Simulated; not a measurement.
# Magnetic state of CrTe4Au from several starts

A self-consistent run ends on one state, which hangs on the start. Several orders of CrTe4Au are therefore started and their energies compared.

Method: PBEsol with U = 3.5 eV on Cr d; plane-wave spin-polarised DFT, collinear, default PAW files, self-consistent single point.

This is a report of a sequence of runs, with most program output left out.

### Step 1. Set-up

It takes space group P2/m (No. 10, monoclinic). The conventional cell has a = 5.608 Å, b = 4.042 Å, c = 7.573 Å, α = 90.00°, β = 91.10°, γ = 90.00°. Nearest to Cr lie 6 Te at 2.75 to 2.77 Å. Te has 2 Au at 2.69 Å and 1 Cr at 2.75 Å nearest. Te has 2 Cr at 2.77 Å and 1 Te at 2.85 Å and 1 Au at 3.32 Å nearest. Nearest to Au lie 6 Te at 2.69 to 3.32 Å. Farther neighbours and most contacts between anions are not listed.

### Step 2. Order 1, typed as ferro +

The density is converged from the given moments; the state reached depends on that start.

All moments start parallel, the simplest order.

input.yaml

```yaml
crystal:
  lattice:
    - [5.6078991734, 0.0, 0.0]
    - [0.0, 4.04164281, 0.0]
    - [-0.1448778543, 0.0, 7.5716833563]
  atoms:
    - { symbol: Cr, position: [0.0, 0.5, 0.5], spin: 3.0 }
    - { symbol: Te, position: [0.78514469, 0.5, 0.16999537] }
    - { symbol: Te, position: [0.70268527, 0.0, 0.61605974] }
    - { symbol: Te, position: [0.21485531, 0.5, 0.83000463] }
    - { symbol: Te, position: [0.29731473, 0.0, 0.38394026] }
    - { symbol: Au, position: [0.0, 0.0, 0.0] }
magnetization:
  spin_polarized: true
kpoints:
  mp_grid: { grid: [6, 8, 4] }
hamiltonian:
  xc: pbesol
  hubbard: { sites: [{ species: Cr, l: d, u_eff: 3.5 }] }
scf:
  occupations: { method: fermi_dirac, width: 0.05 }
checkpoint:
  write: ground.run
  compress: false
  write_wavefunctions: false
  write_every: 100000
```

On the command line:

```console
dft run input.yaml --threads 4 --pin off --max-ram 15360MiB --backend cpu --events-out ev --progress --plain --runs-dir out
```

It took 5.5 min on 4 threads of Arm Neoverse V2, shared host; peak memory 4.8 GiB.

Site moment by atom:

```tsv
atom	site moment (μB)
Cr1	3.51
Te2	-0.07
Te3	-0.16
Te4	-0.07
Te5	-0.16
Au6	0.00
```

The run ends ferromagnetic, with moments up to 3.51 μB.

### Step 3. Order 2, typed as antiferro q=(0,1/2,0) +−

Wavevectors q are in fractions of the reciprocal vectors of the first cell as typed.

Opposed moments come next; the k mesh has the same density, so that energies compare.

To compare like with like, the orbital state of the lowest run so far is carried over.

The cell is doubled to 12 atoms to hold this order.

input.yaml

```yaml
crystal:
  lattice:
    - [5.6078991734, 0.0, 0.0]
    - [0.0, 8.08328562, 0.0]
    - [-0.1448778543, 0.0, 7.5716833563]
  atoms:
    - { symbol: Cr, position: [0.0, 0.25, 0.5], spin: 3.0 }
    - { symbol: Cr, position: [0.0, 0.75, 0.5], spin: -3.0 }
    - { symbol: Te, position: [0.78514469, 0.25, 0.16999537] }
    - { symbol: Te, position: [0.78514469, 0.75, 0.16999537] }
    - { symbol: Te, position: [0.70268527, 0.0, 0.61605974] }
    - { symbol: Te, position: [0.70268527, 0.5, 0.61605974] }
    - { symbol: Te, position: [0.21485531, 0.25, 0.83000463] }
    - { symbol: Te, position: [0.21485531, 0.75, 0.83000463] }
    - { symbol: Te, position: [0.29731473, 0.0, 0.38394026] }
    - { symbol: Te, position: [0.29731473, 0.5, 0.38394026] }
    - { symbol: Au, position: [0.0, 0.0, 0.0] }
    - { symbol: Au, position: [0.0, 0.5, 0.0] }
magnetization:
  spin_polarized: true
kpoints:
  mp_grid: { grid: [6, 4, 4] }
hamiltonian:
  xc: pbesol
  hubbard:
    occupation_matrices:
      a0_more:
        matrix:
          - [0.822, 0.1377, 0.0, -0.0223, 0.0]
          - [0.1377, 0.8669, 0.0, 0.0242, 0.0]
          - [0.0, 0.0, 0.9414, 0.0, -0.091]
          - [-0.0223, 0.0242, 0.0, 0.9798, 0.0]
          - [0.0, 0.0, -0.091, 0.0, 0.7577]
      a0_less:
        matrix:
          - [0.135, -0.0787, 0.0, 0.0198, 0.0]
          - [-0.0787, 0.0994, 0.0, -0.0069, 0.0]
          - [0.0, 0.0, 0.0556, 0.0, 0.0586]
          - [0.0198, -0.0069, 0.0, 0.0399, 0.0]
          - [0.0, 0.0, 0.0586, 0.0, 0.1714]
    sites:
      - { site: 0, l: d, u_eff: 3.5, starting_ns: [{ spin: up, occupation_matrix: a0_more }, { spin: down, occupation_matrix: a0_less }] }
      - { site: 1, l: d, u_eff: 3.5, starting_ns: [{ spin: up, occupation_matrix: a0_less }, { spin: down, occupation_matrix: a0_more }] }
scf:
  occupations: { method: fermi_dirac, width: 0.05 }
  lower_state_search: "off"
checkpoint:
  write: ground.run
  compress: false
  write_wavefunctions: false
  write_every: 100000
```

It took 63 s on 4 threads; peak memory 3.1 GiB; 4.1 min of CPU time.

Site moment by atom:

```tsv
atom	site moment (μB)
Cr1	3.52
Cr2	-3.52
Te3	-0.10
Te4	0.10
Te5	0.00
Te6	0.00
Te7	-0.10
Te8	0.10
Te9	0.00
Te10	0.00
Au11	0.00
Au12	0.00
```

The run ends antiferromagnetic, with moments up to 3.52 μB, 1.33 meV an atom below the first run in free energy.

### Step 4. Run 3 (antiferro q=(1/2,1/2,0) +−)

To compare like with like, the orbital state of the lowest run so far is carried over.

This order needs a doubled cell of 12 atoms.

This run holds the same structure in another cell (a 5.608 → 11.216 Å, b 8.083 → 6.913 Å, α 90.0 → 90.9°, γ 90.0 → 35.8°).

input.yaml

```yaml
crystal:
  lattice:
    - [11.2157983468, 0.0, 0.0]
    - [5.6078991734, 4.04164281, 0.0]
    - [-0.1448778543, 0.0, 7.5716833563]
  atoms:
    - { symbol: Cr, position: [0.75, 0.5, 0.5], spin: 3.0 }
    - { symbol: Cr, position: [0.25, 0.5, 0.5], spin: -3.0 }
    - { symbol: Te, position: [0.142572345, 0.5, 0.16999537] }
    - { symbol: Te, position: [0.642572345, 0.5, 0.16999537] }
    - { symbol: Te, position: [0.351342635, 0.0, 0.61605974] }
    - { symbol: Te, position: [0.851342635, 0.0, 0.61605974] }
    - { symbol: Te, position: [0.857427655, 0.5, 0.83000463] }
    - { symbol: Te, position: [0.357427655, 0.5, 0.83000463] }
    - { symbol: Te, position: [0.148657365, 0.0, 0.38394026] }
    - { symbol: Te, position: [0.648657365, 0.0, 0.38394026] }
    - { symbol: Au, position: [0.0, 0.0, 0.0] }
    - { symbol: Au, position: [0.5, 0.0, 0.0] }
magnetization:
  spin_polarized: true
kpoints:
  mp_grid: { grid: [4, 8, 4] }
hamiltonian:
  xc: pbesol
  hubbard:
    occupation_matrices:
      a0_more:
        matrix:
          - [0.8128, 0.1367, 0.0, -0.0251, 0.0]
          - [0.1367, 0.8722, 0.0, 0.0278, 0.0]
          - [0.0, 0.0, 0.9404, 0.0, -0.0905]
          - [-0.0251, 0.0278, 0.0, 0.9818, 0.0]
          - [0.0, 0.0, -0.0905, 0.0, 0.7639]
      a0_less:
        matrix:
          - [0.1357, -0.0791, 0.0, 0.0171, 0.0]
          - [-0.0791, 0.1049, 0.0, -0.01, 0.0]
          - [0.0, 0.0, 0.0531, 0.0, 0.052]
          - [0.0171, -0.01, 0.0, 0.035, 0.0]
          - [0.0, 0.0, 0.052, 0.0, 0.1637]
    sites:
      - { site: 0, l: d, u_eff: 3.5, starting_ns: [{ spin: up, occupation_matrix: a0_more }, { spin: down, occupation_matrix: a0_less }] }
      - { site: 1, l: d, u_eff: 3.5, starting_ns: [{ spin: up, occupation_matrix: a0_less }, { spin: down, occupation_matrix: a0_more }] }
scf:
  occupations: { method: fermi_dirac, width: 0.05 }
  lower_state_search: "off"
checkpoint:
  write: ground.run
  compress: false
  write_wavefunctions: false
  write_every: 100000
```

The job ended after 1.7 min (4 threads; peak memory 3.3 GiB).

Site moment by atom:

```tsv
atom	site moment (μB)
Cr1	3.50
Cr2	-3.50
Te3	0.08
Te4	-0.08
Te5	0.00
Te6	0.00
Te7	-0.08
Te8	0.08
Te9	0.00
Te10	0.00
Au11	0.00
Au12	0.00
```

The run ends antiferromagnetic, with moments up to 3.50 μB, 3.95 meV an atom above the first run in free energy.

### Step 5. Run 4 (antiferro q=(1/2,0,0) +−)

The shells start from the occupation matrices of the lowest run so far, in the hope that the orders share one orbital state.

The cell is doubled to 12 atoms to hold this order.

This run holds the same structure in another cell (b 6.913 → 4.042 Å, α 90.9 → 90.0°, γ 35.8 → 90.0°).

input.yaml, the sections that differ from step 4:

```yaml
crystal:
  lattice:
    - [11.2157983468, 0.0, 0.0]
    - [0.0, 4.04164281, 0.0]
    - [-0.1448778543, 0.0, 7.5716833563]
  atoms:
    - { symbol: Cr, position: [0.0, 0.5, 0.5], spin: 3.0 }
    - { symbol: Cr, position: [0.5, 0.5, 0.5], spin: -3.0 }
    - { symbol: Te, position: [0.392572345, 0.5, 0.16999537] }
    - { symbol: Te, position: [0.892572345, 0.5, 0.16999537] }
    - { symbol: Te, position: [0.351342635, 0.0, 0.61605974] }
    - { symbol: Te, position: [0.851342635, 0.0, 0.61605974] }
    - { symbol: Te, position: [0.107427655, 0.5, 0.83000463] }
    - { symbol: Te, position: [0.607427655, 0.5, 0.83000463] }
    - { symbol: Te, position: [0.148657365, 0.0, 0.38394026] }
    - { symbol: Te, position: [0.648657365, 0.0, 0.38394026] }
    - { symbol: Au, position: [0.0, 0.0, 0.0] }
    - { symbol: Au, position: [0.5, 0.0, 0.0] }
kpoints:
  mp_grid: { grid: [3, 8, 4] }
# magnetization, hamiltonian, scf, checkpoint: as in step 4
```

Run time: 72 s. Hardware: 4 threads; peak memory 2.8 GiB.

The run ends antiferromagnetic, with moments up to 3.55 μB, 9.81 meV an atom below the first run in free energy.

### Step 6. Run 5 (antiferro q=(0,1/2,0) +−)

The same order again, its shells started from the orbital state of the lowest run.

input.yaml

```yaml
crystal:
  lattice:
    - [5.6078991734, 0.0, 0.0]
    - [0.0, 8.08328562, 0.0]
    - [-0.1448778543, 0.0, 7.5716833563]
  atoms:
    - { symbol: Cr, position: [0.0, 0.25, 0.5], spin: 3.0 }
    - { symbol: Cr, position: [0.0, 0.75, 0.5], spin: -3.0 }
    - { symbol: Te, position: [0.78514469, 0.25, 0.16999537] }
    - { symbol: Te, position: [0.78514469, 0.75, 0.16999537] }
    - { symbol: Te, position: [0.70268527, 0.0, 0.61605974] }
    - { symbol: Te, position: [0.70268527, 0.5, 0.61605974] }
    - { symbol: Te, position: [0.21485531, 0.25, 0.83000463] }
    - { symbol: Te, position: [0.21485531, 0.75, 0.83000463] }
    - { symbol: Te, position: [0.29731473, 0.0, 0.38394026] }
    - { symbol: Te, position: [0.29731473, 0.5, 0.38394026] }
    - { symbol: Au, position: [0.0, 0.0, 0.0] }
    - { symbol: Au, position: [0.0, 0.5, 0.0] }
magnetization:
  spin_polarized: true
kpoints:
  mp_grid: { grid: [6, 4, 4] }
hamiltonian:
  xc: pbesol
  hubbard:
    occupation_matrices:
      a0_more:
        matrix:
          - [0.8266, 0.1313, 0.0, -0.0202, 0.0]
          - [0.1313, 0.8735, 0.0, 0.0235, 0.0]
          - [0.0, 0.0, 0.9415, 0.0, -0.0874]
          - [-0.0202, 0.0235, 0.0, 0.9801, 0.0]
          - [0.0, 0.0, -0.0874, 0.0, 0.767]
      a0_less:
        matrix:
          - [0.1277, -0.0736, 0.0, 0.019, 0.0]
          - [-0.0736, 0.0967, 0.0, -0.0075, 0.0]
          - [0.0, 0.0, 0.0541, 0.0, 0.053]
          - [0.019, -0.0075, 0.0, 0.0392, 0.0]
          - [0.0, 0.0, 0.053, 0.0, 0.1615]
    sites:
      - { site: 0, l: d, u_eff: 3.5, starting_ns: [{ spin: up, occupation_matrix: a0_more }, { spin: down, occupation_matrix: a0_less }] }
      - { site: 1, l: d, u_eff: 3.5, starting_ns: [{ spin: up, occupation_matrix: a0_less }, { spin: down, occupation_matrix: a0_more }] }
scf:
  occupations: { method: fermi_dirac, width: 0.05 }
  lower_state_search: "off"
checkpoint:
  write: ground.run
  compress: false
  write_wavefunctions: false
  write_every: 100000
```

Run time: 52 s. Hardware: 4 threads; peak memory 3.1 GiB.

The run ends antiferromagnetic, with moments up to 3.52 μB, 1.33 meV an atom below the first run in free energy.

It ends on the same state as the earlier run of this order.

### Step 7. Order 6, typed as ferro +

An open shell under U can end in several orbital states, so this order is run again from the occupation matrices of the lowest run so far.

input.yaml

```yaml
crystal:
  lattice:
    - [5.6078991734, 0.0, 0.0]
    - [0.0, 4.04164281, 0.0]
    - [-0.1448778543, 0.0, 7.5716833563]
  atoms:
    - { symbol: Cr, position: [0.0, 0.5, 0.5], spin: 3.0 }
    - { symbol: Te, position: [0.78514469, 0.5, 0.16999537] }
    - { symbol: Te, position: [0.70268527, 0.0, 0.61605974] }
    - { symbol: Te, position: [0.21485531, 0.5, 0.83000463] }
    - { symbol: Te, position: [0.29731473, 0.0, 0.38394026] }
    - { symbol: Au, position: [0.0, 0.0, 0.0] }
magnetization:
  spin_polarized: true
kpoints:
  mp_grid: { grid: [6, 8, 4] }
hamiltonian:
  xc: pbesol
  hubbard:
    occupation_matrices:
      a0_more:
        matrix:
          - [0.8266, 0.1313, 0.0, -0.0202, 0.0]
          - [0.1313, 0.8735, 0.0, 0.0235, 0.0]
          - [0.0, 0.0, 0.9415, 0.0, -0.0874]
          - [-0.0202, 0.0235, 0.0, 0.9801, 0.0]
          - [0.0, 0.0, -0.0874, 0.0, 0.767]
      a0_less:
        matrix:
          - [0.1277, -0.0736, 0.0, 0.019, 0.0]
          - [-0.0736, 0.0967, 0.0, -0.0075, 0.0]
          - [0.0, 0.0, 0.0541, 0.0, 0.053]
          - [0.019, -0.0075, 0.0, 0.0392, 0.0]
          - [0.0, 0.0, 0.053, 0.0, 0.1615]
    sites:
      - { site: 0, l: d, u_eff: 3.5, starting_ns: [{ spin: up, occupation_matrix: a0_more }, { spin: down, occupation_matrix: a0_less }] }
scf:
  occupations: { method: fermi_dirac, width: 0.05 }
  lower_state_search: "off"
checkpoint:
  write: ground.run
  compress: false
  write_wavefunctions: false
  write_every: 100000
```

It took 33 s on 4 threads; peak memory 1.4 GiB; 2.1 min of CPU time.

The run ends ferromagnetic, with moments up to 3.51 μB.

It ends on the same state as the earlier run of this order.

### Step 8. Run 7 (antiferro q=(1/2,1/2,0) +−)

An open shell under U can end in several orbital states, so this order is run again from the occupation matrices of the lowest run so far.

input.yaml

```yaml
crystal:
  lattice:
    - [11.2157983468, 0.0, 0.0]
    - [5.6078991734, 4.04164281, 0.0]
    - [-0.1448778543, 0.0, 7.5716833563]
  atoms:
    - { symbol: Cr, position: [0.75, 0.5, 0.5], spin: 3.0 }
    - { symbol: Cr, position: [0.25, 0.5, 0.5], spin: -3.0 }
    - { symbol: Te, position: [0.142572345, 0.5, 0.16999537] }
    - { symbol: Te, position: [0.642572345, 0.5, 0.16999537] }
    - { symbol: Te, position: [0.351342635, 0.0, 0.61605974] }
    - { symbol: Te, position: [0.851342635, 0.0, 0.61605974] }
    - { symbol: Te, position: [0.857427655, 0.5, 0.83000463] }
    - { symbol: Te, position: [0.357427655, 0.5, 0.83000463] }
    - { symbol: Te, position: [0.148657365, 0.0, 0.38394026] }
    - { symbol: Te, position: [0.648657365, 0.0, 0.38394026] }
    - { symbol: Au, position: [0.0, 0.0, 0.0] }
    - { symbol: Au, position: [0.5, 0.0, 0.0] }
magnetization:
  spin_polarized: true
kpoints:
  mp_grid: { grid: [4, 8, 4] }
hamiltonian:
  xc: pbesol
  hubbard:
    occupation_matrices:
      a0_more:
        matrix:
          - [0.8266, 0.1313, 0.0, -0.0202, 0.0]
          - [0.1313, 0.8735, 0.0, 0.0235, 0.0]
          - [0.0, 0.0, 0.9415, 0.0, -0.0874]
          - [-0.0202, 0.0235, 0.0, 0.9801, 0.0]
          - [0.0, 0.0, -0.0874, 0.0, 0.767]
      a0_less:
        matrix:
          - [0.1277, -0.0736, 0.0, 0.019, 0.0]
          - [-0.0736, 0.0967, 0.0, -0.0075, 0.0]
          - [0.0, 0.0, 0.0541, 0.0, 0.053]
          - [0.019, -0.0075, 0.0, 0.0392, 0.0]
          - [0.0, 0.0, 0.053, 0.0, 0.1615]
    sites:
      - { site: 0, l: d, u_eff: 3.5, starting_ns: [{ spin: up, occupation_matrix: a0_more }, { spin: down, occupation_matrix: a0_less }] }
      - { site: 1, l: d, u_eff: 3.5, starting_ns: [{ spin: up, occupation_matrix: a0_less }, { spin: down, occupation_matrix: a0_more }] }
scf:
  occupations: { method: fermi_dirac, width: 0.05 }
  lower_state_search: "off"
checkpoint:
  write: ground.run
  compress: false
  write_wavefunctions: false
  write_every: 100000
```

The job ended after 1.9 min (4 threads; peak memory 3.3 GiB; 7.3 min of CPU time).

The run ends antiferromagnetic, with moments up to 3.50 μB, 3.95 meV an atom above the first run in free energy.

It ends on the same state as the earlier run of this order.

### Step 9. The states side by side

Lowest of the starts tried; no proof of the ground state. Ranking, by row:

```tsv
typed order	final state	order kept	energy over the lowest (meV an atom)	energy (meV a magnetic atom)	largest moment (μB)	net moment (μB a cell)	atoms
antiferro q=(1/2,0,0) +-	antiferromagnetic	yes	0	0	3.554	0	12
antiferro q=(0,1/2,0) +-	antiferromagnetic	yes	8.477	50.86	3.517	0	12
ferro +	ferromagnetic	yes	9.809	58.85	3.508	3.096	6
antiferro q=(1/2,1/2,0) +-	antiferromagnetic	yes	13.76	82.58	3.5	0	12
```

### Step 10. Do the couplings give these energies?

Couplings from a run on the lowest state (constrained moments), the nearest shells, then any above a tenth of the largest J:

```tsv
pair	distance (Å)	mean J (meV)	range within the shell (meV)
Cr–Cr	4.04	9.60	0
Cr–Cr	5.61	-2.47	0
Cr–Cr	6.91	-5.53	0
Cr–Cr	7.57	0.0929	0
Cr–Cr	8.08	0.569	0
Cr–Cr	8.58	-0.747	0
Cr–Cr	9.34	-1.32	0
Cr–Cr	9.51	-0.214	0
```

With E = −Σ J e·e over ordered pairs, summed pair by pair out to 11.22 Å, the orders cost (meV a magnetic atom):

```tsv
typed order	self-consistent	from the couplings
antiferro q=(1/2,0,0) +-	0.0	0.0
antiferro q=(0,1/2,0) +-	50.9	46.3
ferro +	58.9	57.2
antiferro q=(1/2,1/2,0) +-	82.6	75.8
```

### Step 11. What came out

```json
{"lowest state found": "antiferromagnetic (typed antiferro q=(1/2,0,0) +−)", "largest site moment in that state": "3.55 μB", "net moment a cell in that state": "0 μB", "next state": "antiferromagnetic, 50.9 meV a magnetic atom higher"}
```

What this shows: Of the runs that finished, the antiferromagnetic state from the start «antiferro q=(1/2,0,0) +−» lies lowest, with moments up to 3.55 μB, 51 meV a magnetic atom below the next, another antiferromagnetic state. The moments on Cr change by no more than 2 % between the orders, so they keep their size. A coupling run on the lowest state with moments reads a negative rotation (-2.8 meV a cell at q = (0.00, 0.00, 0.25) of its cell, a point of a coarse mesh), so another order, collinear or not, may lie lower; for orders in the ranking the self-consistent energies outweigh this reading. The couplings rank the orders as the self-consistent runs do; the largest miss is 6.79 meV, on an order at 82.6 meV.

Caveats: The k meshes of the cells are not all equivalent, which blurs small differences. Only free energies at a smearing of 0.05 eV are compared; with states at the Fermi level the differences shift at zero width. Only 4 distinct collinear end states were compared; further patterns, canted and longer-period orders are not in the ranking. The cell is a computed entry of a database, at its computed volume; whether it is the phase that this substance takes at low temperature was not checked, so the results belong to this structure alone. The program's own search for lower states was off in the run that this rests on. This state has no gap, for one spin at least. Whether the real crystal is a metal was not checked: correlation or a distortion that this level or cell lacks can open a gap in such compounds, and a U can create order in a metal.

[Logs and program files are shortened in this print: banners, set-up blocks, solver, clock and traceback lines can be left out without a mark of their own.]

[Logs are printed without paths, hosts, clocks, repeated set-up lines and the standing remarks that a program may print on its own settings, such as how far it seeks lower states.]

[Hosts, paths, dates, database ids (printed as entryN), source tags and the programs' standing remarks are cut or masked in the printed files.]

[Where a cell is said to come from a database of computed structures, the database is the Materials Project.]
